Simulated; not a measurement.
# H_Br in LiBr (Fm-3m), charge +1, part 2 of 2

How does the lattice of LiBr (Fm-3m) respond to H_Br at charge +1, and which states lie at the filling edge? The model is a cell of 54 host atoms with 1 Br taken out and 1 H put in.

Plane-wave PAW DFT, PBE; relaxation and single points of a defect supercell at fixed charge in a uniform background.

So far: The structure; Relaxing the atoms, PBE.

### Step 3. Single point on the relaxed structure

Level of this step: plane-wave PAW DFT, PBE; single point of a charged defect supercell on the structure relaxed with PBE.

The relaxed structure is kept and the sampling changed to a 2×2×2 shifted mesh. This run also reports how far each state near the gap is spread, and the spin density at the nuclei.

The sampling is now a 2×2×2 shifted mesh.

The input, qp1_M1.point/input.yaml:

```yaml
crystal:
  checkpoint: "../qp1_M1.relax_smeared.run"
  host: checkpoint
total_charge: 1
basis:
  ecutwfc: 420
  xc_grid: 2
hamiltonian:
  xc: pbe
kpoints:
  mp_grid: { grid: [2, 2, 2], shift: [0.5, 0.5, 0.5] }
magnetization:
  spin_polarized: true
  initial_magnetization: 1
  spin_locking: { lock_magnetization: hard }
scf:
  occupations: { method: fermi_dirac, width: 0.01 }
  max_iter: 100
output:
  forces: true
  eigenvalues: true
  charged_corrections:
    epsilon: 3.56
    static_epsilon: 12.63
    defect_position: [0.5, 0.5, 0.5]
  eigenstates: { localisation: true }
  populations: true
  efg: {}
  band_densities: [{ bands: [v1, v1] }, { bands: [c1, c1] }]
  write_density: true
  write_potential: true
  volumetric_format: npy
checkpoint:
  read: "../qp1_M1.relax_smeared.run"
  write: "../qp1_M1.point.run"
  compress: false
  write_wavefunctions: false
  write_every: 100000
```

Run with:

```
dft run input.yaml --threads 4 --pin off --max-ram 7536MiB --backend cpu --events-out ev --progress --plain --runs-dir out
```

Numbers of over 12 decimals in the logs are rounded to 6 here.

Output:

```text
[...]
crystal.checkpoint: the structure is that of <dir>, a `relax` run, at its step 6: its result, under pbe at a charge of 1 e; 54 atoms read, 0 with a starting moment; crystal.structure_sha256 for this input is
[...]
Crystal: 54 atoms, lattice volume = 1128.480 Å³
Basis set: ecut = 420 eV, 22123 PW (Γ), exchange–correlation on 160×160×160 points (8 copies of the dense FFT grid, shifted against one another)
Bands: 186, of which v1, the nominal top of the filled ones, is band 132 counted from 1 (131 counted from 0)
Symmetry: 1 space group operations
[...]
k-points: 4 of 8 (time reversal used)
[...]
Starting moments: Σ|m| = 1 μB on 54 of 54 sites; this step starts from the density that it was given
[...]
SCF iter   1: F=—  HF=-77988.359914 eV  |F-HF|=—  |Δ(HF+E_count)|=         —  Δρ=7.01e-4 (↑6.77e-4 ↓7.01e-4)  dr2=4.00e-2  dr2_m=3.41e-5  M=1.000 μB ∫|m|=1.037 μB  β_m=0.30  ethr=1.08e-5  ⟨swp⟩=15.1  Hψ=15518  notcnv=0  defer=56
eigensolver tolerance schedule calibrated: the retry pair's looser diagonalisation under-reported the residual by θ = 0.29 (0.12/decade); [...]
[...]
SCF iter   2: F=—  HF=-77988.352996 eV  |F-HF|=—  |Δ(HF+E_count)|=   6.92e-3  Δρ=4.42e-4 (↑4.24e-4 ↓4.42e-4)  dr2=1.62e-2  dr2_m=1.54e-5  M=1.000 μB ∫|m|=1.037 μB  β_m=0.56  ethr=1.08e-5  ⟨swp⟩=2.5  Hψ=1814  notcnv=0  defer=162
[...]
SCF iter   8: F=-77988.351469 eV  HF=-77988.351469 eV  |F-HF|=3.48e-9  |Δ(HF+E_count)|=   2.39e-8  Δρ=1.40e-7 (↑1.09e-7 ↓1.40e-7)  dr2=1.09e-9  dr2_m=4.75e-11  M=1.000 μB ∫|m|=1.038 μB  ethr=3.14e-12  ⟨swp⟩=6.0  Hψ=7253  notcnv=0
SCF 1 converged in 8 iterations: F = -77988.351469 eV  dr2 = 1.09e-9
[...]
SCF converged after 8 iterations
Stability checked in part: among states of this total moment the steps that led to this state did not find it unstable. No probe was made; neither looks for a lower state of another moment (fixed_total_moment; see scf.lower_state_search)
an eigenvalue changed by more than its tolerance at an iteration that met the thresholds in force, so the SCF went on 1 time: the last check found none over its tolerance
Magnetization: 1.0000 μB (132.0000 up, 131.0000 down)
Absolute magnetization: 1.0369 μB (∫|ρ↑−ρ↓|, with the PAW one-centre terms)
[...]
Per-site moments (μB) at R_I (Å): [(1.719610201629092e-5, 1.114131), (0.000241615, 1.134125), (0.000210185, 1.134351), [... 51 left out ...]
Free energy (F): -77988.351469 eV
[...]
Internal energy: -77988.351469 eV  (E = F + TS)
E sigma→0 (E₀):  -77988.351469 eV
Fermi energy:    3.100103 (↑ 4.403244, ↓ 3.097026) eV
[...]
--- Forces (eV/Å), atoms counted from 1 ---
  atom   1  Li     0.00085332     0.00025059     0.00044707
  atom   2  Br    -0.00046408    -0.00026204    -0.00127883
  [... 19 atoms left out ...]
  atom  22  Br    -0.00742888    -0.00054532    -0.00770801
  [... 1 atom left out ...]
  atom  24  Br     0.00049860     0.00594577    -0.00646942
  [... 3 atoms left out ...]
  atom  28  H      0.00011480     0.00001698     0.00020686
  atom  29  Li    -0.00057258    -0.00050444     0.01969717
  [... 3 atoms left out ...]
  atom  33  Li    -0.00084735     0.01934299     0.00070043
  [... 1 atom left out ...]
  atom  35  Li    -0.01909033     0.00024401    -0.00052980
  [... 4 atoms left out ...]
  atom  40  Br    -0.00524686     0.00585109     0.00050560
  [... 4 atoms left out ...]
  atom  45  Li     0.01955790    -0.00045365     0.00013787
  [... 1 atom left out ...]
  atom  47  Li     0.00022952    -0.01964443    -0.00063535
  [... 3 atoms left out ...]
  atom  51  Li    -0.00079011    -0.00007865    -0.01901877
  [... 3 atoms left out ...]
  max |Σ_I F_I| component: 7.90e-6 eV/Å
--- PAW observables at the nuclei: V_zz in 10²¹ V/m², potentials from the cell's mean, atoms counted from 1 ---
  [... 42 lines on atoms farther from the defect left out ...]
  atom  22  Br V_zz =    -2.187266   η = 0.1395   by run symmetry: allowed
            electrostatic potential = -4905.063660 V   contact ρ = 293236.557286 e/Å³   contact ρ_s (e/Å³): all electrons +0.010769, valence +0.003092
  [... 2 lines on atoms farther from the defect left out ...]
  atom  24  Br V_zz =    -2.187497   η = 0.1188   by run symmetry: allowed
[...]
atom  28  H  V_zz =    -0.000130   η = 0.6899   by run symmetry: allowed
[...]
atom  29  Li V_zz =    +0.047430   η = 0.0135   by run symmetry: allowed
[...]
atom  33  Li V_zz =    +0.047753   η = 0.0135   by run symmetry: allowed
[...]
atom  35  Li V_zz =    +0.047990   η = 0.0201   by run symmetry: allowed
[...]
atom  40  Br V_zz =    -2.180426   η = 0.1081   by run symmetry: allowed
[...]
atom  45  Li V_zz =    +0.047579   η = 0.0190   by run symmetry: allowed
[...]
atom  47  Li V_zz =    +0.047772   η = 0.0245   by run symmetry: allowed
[...]
atom  51  Li V_zz =    +0.048089   η = 0.0072   by run symmetry: allowed
[...]
--- Charged-cell corrections in eV (Makov–Payne, q = +1.000 e, ε = 3.560 of the electrons, 12.630 with the ions) ---
[...]
E_corr1          = +0.561065  (monopole, q²α_M/2εL)
  F Makov-Payne    = n/a  (the rows are of the electrons' constant alone; dft place-levels tells what screens the charge)
[...]
--- Band table (eV; the first three rows and the last of 8) ---
[...]
[... further k-points left out ...]
--- Löwdin populations: 54 sites ---
  site symbol       q [e]    m [muB]
     0     Li      2.3784     0.0001
     1     Br      7.5505     0.0003
  [... 19 atoms left out ...]
    21     Br      7.5491     0.0057
  [... 1 atom left out ...]
    23     Br      7.5491     0.0056
  [... 3 atoms left out ...]
    27      H      0.9770     0.9235
    28     Li      2.3688     0.0018
  [... 3 atoms left out ...]
    32     Li      2.3684     0.0018
  [... 1 atom left out ...]
    34     Li      2.3682     0.0018
  [... 4 atoms left out ...]
    39     Br      7.5492     0.0054
  [... 4 atoms left out ...]
    44     Li      2.3686     0.0018
  [... 1 atom left out ...]
    46     Li      2.3684     0.0018
  [... 3 atoms left out ...]
    50     Li      2.3681     0.0018
  [... 3 atoms left out ...]
  spilling = 0.006401 (of n_electrons = 263.000000)
--- Band densities, each state counted as filled ---
  window                                       electrons  max residual (eV)  cut levels
  bands: [v1, v1]                    1.000000 + 1.000000             2.0e-4           1
  bands: [c1, c1]                    1.000000 + 1.000000             1.2e-4           0
```

Run time: 2.2 min. Hardware: 4 threads of Arm Neoverse V2, shared host; peak memory 4.2 GiB.

In the SCF lines HF is the Harris–Foulkes energy and dr2 the Hartree energy of the density residual, in eV; the loop may stop once dr2 is under the threshold and the program's other checks hold. Hψ counts applications of the Hamiltonian.

Under PBE at a 2×2×2 shifted mesh the largest force component on this structure is 0.02 eV/Å.

From eigenstates.tsv, first k-point; energies on the run's zero. The participation number counts the atoms that a state is spread over, of 54; bands count from 0.

| spin | band | energy (eV) | occupation | participation | largest share on | share |
| --- | --- | --- | --- | --- | --- | --- |
| down | 125 | 1.637 | 1.00 | 18.3 | Br8 | 0.09 |
| down | 126 | 1.651 | 1.00 | 25.9 | Br12 | 0.06 |
| down | 127 | 1.673 | 1.00 | 23.0 | Br2 | 0.07 |
| down | 128 | 1.673 | 1.00 | 23.0 | Br22 | 0.07 |
| down | 129 | 1.767 | 1.00 | 28.6 | Br52 | 0.05 |
| down | 130 | 1.767 | 1.00 | 28.6 | Br36 | 0.05 |
| down | 131 | 4.407 | 0.00 | 2.1 | H28 | 0.69 |
| down | 132 | 7.124 | 0.00 | 51.4 | Li11 | 0.03 |
| down | 133 | 7.564 | 0.00 | 49.5 | Li15 | 0.03 |
| down | 134 | 7.708 | 0.00 | 45.6 | H28 | 0.04 |
| down | 135 | 7.906 | 0.00 | 47.5 | Li7 | 0.04 |
| up | 126 | 1.636 | 1.00 | 18.3 | Br20 | 0.09 |
| up | 127 | 1.648 | 1.00 | 25.9 | Br12 | 0.06 |
| up | 128 | 1.671 | 1.00 | 23.1 | Br10 | 0.07 |
| up | 129 | 1.671 | 1.00 | 23.1 | Br22 | 0.07 |
| up | 130 | 1.766 | 1.00 | 28.5 | Br52 | 0.05 |
| up | 131 | 1.766 | 1.00 | 28.5 | Br36 | 0.05 |
| up | 132 | 7.021 | 0.00 | 51.8 | H28 | 0.03 |
| up | 133 | 7.543 | 0.00 | 47.9 | Li15 | 0.03 |
| up | 134 | 7.655 | 0.00 | 40.0 | H28 | 0.07 |
| up | 135 | 7.887 | 0.00 | 43.1 | H28 | 0.04 |
| up | 136 | 7.887 | 0.00 | 43.1 | H28 | 0.04 |

Under PBE at the first k-point of a 2×2×2 shifted mesh, the highest filled state is spin down, spread over 29 of 54 atoms, and the lowest empty one, 2.64 eV above it, is spin down, spread over 2 of 54 atoms.

Löwdin populations of the atoms near the centre, and their excess over far atoms of the same element, which can also hold differences between inequivalent host sites (the log counts sites from 0):

| atom | distance from the centre (Å) | electrons | excess |
| --- | --- | --- | --- |
| H28 | 0.02 | 0.977 | - |
| Li45 | 3.05 | 2.369 | -0.002 |
| Li29 | 3.05 | 2.369 | -0.002 |
| Li47 | 3.05 | 2.368 | -0.003 |
| Li33 | 3.06 | 2.368 | -0.003 |
| Li51 | 3.06 | 2.368 | -0.003 |
| Li35 | 3.06 | 2.368 | -0.003 |
| Br22 | 3.81 | 7.549 | -0.002 |

The largest moments in the atoms' spheres: H28 0.85, Br22 0.01, Br10 0.01, Br24 0.01, Br26 0.01, Br12 0.01 μB.

Isotropic hyperfine couplings from the contact spin densities (Fermi contact term with core polarisation, no dipolar part), the largest:

| atom | isotope | distance from the centre (Å) | contact spin density (e/Å³) | A (MHz) |
| --- | --- | --- | --- | --- |
| H28 | 1H | 0.02 | 2.15 | 1421.8 |
| Br22 | 79Br | 3.81 | 0.0108 | 1.8 |
| Br24 | 79Br | 3.82 | 0.0103 | 1.7 |
| Br10 | 79Br | 3.82 | 0.0102 | 1.7 |
| Br12 | 79Br | 3.82 | 0.00996 | 1.7 |
| Br26 | 79Br | 3.82 | 0.00988 | 1.6 |
| Br40 | 79Br | 3.82 | 0.00976 | 1.6 |
| Br44 | 79Br | 3.82 | 0.00931 | 1.6 |
| Br16 | 79Br | 3.83 | 0.00913 | 1.5 |
| Br32 | 79Br | 3.83 | 0.00882 | 1.5 |

Spin density in the ac plane at fractional y = 0.500, through the centre, with atoms of Br and H within 0.45 Å of it.

Values in units of 1e-1 e/Å³, 13 rows by 16 columns, each cell a mean:
```
0.0 0.0 0.0 0.0 0.0 0.0 0.0 0.0 0.0 0.0 0.0 0.0 0.0 0.0 0.0 0.0
0.0 0.0 0.0 0.0 0.0 0.0 0.0 0.0 0.0 0.0 0.0 0.0 0.0 0.0 0.0 0.0
0.0 0.0 0.0 0.0 0.0 0.0 0.0 0.0 0.0 0.0 0.0 0.0 0.0 0.0 0.0 0.0
0.0 0.0 0.0 0.0 0.0 0.0 0.0 0.0 0.0 0.0 0.0 0.0 0.0 0.0 0.0 0.0
0.0 0.0 0.0 0.0 0.0 0.0 0.1 0.1 0.0 0.0 0.0 0.0 0.0 0.0 0.0 0.0
0.0 0.0 0.0 0.0 0.0 0.0 0.4 1.6 0.9 0.1 0.0 0.0 0.0 0.0 0.0 0.0
0.0 0.0 0.0 0.0 0.0 0.0 0.3 3.5 5.4 0.7 0.0 0.0 0.0 0.0 0.0 0.0
0.0 0.0 0.0 0.0 0.0 0.0 0.0 0.3 0.9 0.5 0.1 0.0 0.0 0.0 0.0 0.0
0.0 0.0 0.0 0.0 0.0 0.0 0.0 0.0 0.0 0.1 0.0 0.0 0.0 0.0 0.0 0.0
0.0 0.0 0.0 0.0 0.0 0.0 0.0 0.0 0.0 0.0 0.0 0.0 0.0 0.0 0.0 0.0
0.0 0.0 0.0 0.0 0.0 0.0 0.0 0.0 0.0 0.0 0.0 0.0 0.0 0.0 0.0 0.0
0.0 0.0 0.0 0.0 0.0 0.0 0.0 0.0 0.0 0.0 0.0 0.0 0.0 0.0 0.0 0.0
0.0 0.0 0.0 0.0 0.0 0.0 0.0 0.0 0.0 0.0 0.0 0.0 0.0 0.0 0.0 0.0
```
Columns run along a (11.7 Å), rows up along c (11.7 Å). Atoms in or near the plane, at fractional coordinates: Br at (0.17, 0.17), Br at (0.17, 0.50), Br at (0.17, 0.83), Br at (0.50, 0.17), H at (0.50, 0.50), Br at (0.50, 0.83), Br at (0.83, 0.17), Br at (0.83, 0.50), Br at (0.83, 0.83).

Valence density in the ac plane at fractional y = 0.500, through the centre, with atoms of Br and H within 0.45 Å of it. It is the smooth field of the valence electrons, not physical close to the nuclei.

Ten even steps from '0' (0.0 e/Å³) to '9' (1.1 e/Å³), each cell a mean:
```
000110000000011100000000111000000
012443210000124431000001355421000
014899841000149997310001599984100
013884685100149747841001487369410
001496488310015965972000158769730
000137997310001479973100013789631
000002343210000123432000000123210
000000000000000000000000000000000
001111000000000000000000111000000
012454210000000000000001355420000
014899852000001220000002699973100
003783596100001485100001596378410
001487588310000145200000268669620
000136897310000001000000014798520
000001233210000000000000000233210
000000000000000000000000000000000
001110000000011110000000111100000
013554210000136653100001466521000
015999841000159988510002699884100
014873684100138735951001496268410
001587697200014887973100158779620
000137896310001368863100013688520
000001232100000012221000000122210
000000000000000000000000000000000
```
Columns run along a (11.7 Å), rows up along c (11.7 Å). Atoms in or near the plane, at fractional coordinates: Br at (0.17, 0.17), Br at (0.17, 0.50), Br at (0.17, 0.83), Br at (0.50, 0.17), H at (0.50, 0.50), Br at (0.50, 0.83), Br at (0.83, 0.17), Br at (0.83, 0.50), Br at (0.83, 0.83).

Electrostatic potential energy in the ac plane at fractional y = 0.500, through the centre, with atoms of Br and H within 0.45 Å of it. With pseudopotentials it is smooth inside the atoms' cores, unlike the true potential.

Values in eV, 13 rows by 16 columns, each cell a mean:
```
  7   5   4   7   7   7   5   3   6   7   7   6   2   4   7   7
  6 -12 -50 -20   6   7  -3 -47 -31   4   7   4 -37 -48  -6   7
  7   0 -46 -58  -4   7   4 -35 -62 -15   7   7 -13 -57 -35   5
  7   7   4  -4   3   7   7   5  -3   1   7   7   7   2   0   6
  7   6   6   7   7   7   7   7   7   7   7   7   6   7   7   7
  6  -9 -33  -7   7   7   6   2   5   7   7   3 -27 -22   4   7
  7  -5 -59 -58  -2   7   7  -7 -17   6   7   5 -34 -68 -26   6
  7   7  -3 -18   0   7   7   6   5   6   7   7   4 -14 -10   6
  7   7   7   7   7   7   7   7   7   7   7   7   7   7   7   7
  6  -3 -10   4   7   7   1 -16  -3   7   7   4 -14  -7   6   7
  7 -17 -66 -39   4   7  -1 -56 -59  -6   7   4 -43 -65 -17   7
  7   4 -24 -38  -1   7   7  -7 -35 -10   6   7  -1 -32 -19   5
  7   7   7   5   6   7   7   7   6   6   7   7   7   7   6   7
```
Columns run along a (11.7 Å; values clipped at the 3rd and 97th percentile), rows up along c (11.7 Å). Atoms in or near the plane, at fractional coordinates: Br at (0.17, 0.17), Br at (0.17, 0.50), Br at (0.17, 0.83), Br at (0.50, 0.17), H at (0.50, 0.50), Br at (0.50, 0.83), Br at (0.83, 0.17), Br at (0.83, 0.50), Br at (0.83, 0.83).

From the caveats of place-levels on the PBE run of this state at a 2×2×2 shifted mesh, each cut to its opening words:

- charge +1 (1 μB): its alignment with the host at atomic sites is doubtful: the cell is too small to show whether the defect's potential has decayed: take a larger one

### Step 4. What came out

| Item | Value |
| --- | --- |
| charge | +1 |
| total moment | 1.00 μB, locked in the input |
| energy gained in the first finished relaxation of this state as set up | 0.79 eV, from the randomly displaced start |
| largest displacement from the ideal sites | 0.30 Å |
| neighbours of H28 | Li 3.03, Li 3.04, Li 3.05, Li 3.06, Li 3.07, Li 3.08 Å |
| move of H28 off its site | 0.03 Å |
| highest filled state at the first k-point | spin down, spread over 29 of 54 atoms |
| lowest empty state at the first k-point | 2.64 eV above it, spin down, spread over 2 of 54 atoms |
| largest moment in an atom's sphere | 0.85 μB on H28 |
| largest contact hyperfine coupling | 1422 MHz (1H, H28) |

In words: At charge +1 the cell relaxes by 0.79 eV from its start (a figure that depends in part on that start) in its first finished relaxation; after the last one (PBE) atoms stand up to 0.30 Å from the ideal sites; at the first k-point the highest filled state is spread over 29 of 54 atoms and the lowest empty one lies 2.64 eV above it. place-levels (PBE) holds charge +1 at 1 μB. The energy fell by 0.786 eV from the randomly displaced start; against the sites as typed, Li47 ends farthest off, by 0.30 Å, once the mean shift is taken out. Against a neutral run at the same places, place-levels reads the difference in charge as narrow (0.00 Å where it is widest against the cell, wide from 1.65 Å); the carrier so read can be that of either run. What this leaves open: PBE makes the gap too small and tends to spread out bound carriers.

[Logs are printed without paths, hosts, clocks, repeated set-up lines and the standing remarks that a program may print on its own settings, such as how far it seeks lower states.]

[Hosts, paths, dates, database ids (printed as entryN), source tags and the programs' standing remarks are cut or masked in the printed files.]

[A defect's name tells the site on which it was built; relaxed atoms can leave that site.]

[For some hosts the program warned that the k-mesh of the response run may be too coarse for force constants and the static dielectric constant; such warnings are not shown here.]
